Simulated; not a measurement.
Rows from a G0W0 calculation on In2Se3 (layers cut from the bulk crystal) (G0W0 on PBE, plane waves, PAW; 6×6×1 mesh, 131 empty bands, screening to 24 eV), in eV. Spin-orbit coupling is left out.

| row | Σx | Σc | Vxc | Z |
| --- | --- | --- | --- | --- |
| A | -17.83 | 2.23 | -15.66 | 0.70 |
| B | -9.75 | -3.02 | -13.89 | 0.71 |
| C | -11.40 | -2.49 | -15.00 | 0.71 |
| D | -10.31 | -2.85 | -14.29 | 0.71 |
| E | -17.75 | 2.28 | -15.50 | 0.69 |
| F | -10.56 | -2.04 | -13.26 | 0.72 |

Question: Which rows are filled states and which are empty ones, and how can one tell?

Filled: A and E. Empty: B, C, D and F. The sign of Σc tells: for a filled state bare exchange, which holds its interaction with itself, lies below Vxc (Σx − Vxc is -2.2 eV or lower here) and screening gives part back as a positive Σc. For an empty state Σx lies above Vxc (+2.7 eV or more) and the Coulomb hole leaves Σc negative.

Run time: 42 s on 1 × NVIDIA H100 80GB HBM3 (shared by up to 6 runs) with 3 threads of AMD EPYC 7R13 (Zen 3), shared host (G0W0, PBE, In2Se3, 5 atoms, k-mesh 6×6×1, cutoff 420 eV, 131 empty bands, screening cutoff 24 eV, contour deformation).

[Runs of the session that timed out or met a known fault of the program may be left out.]

[Cells called generated may have been cut or substituted from an entry of the Crystallography Open Database or the Materials Project.]

[Hosts, paths, dates, database ids (printed as entryN), source tags and the programs' standing remarks are cut or masked in the printed files.]
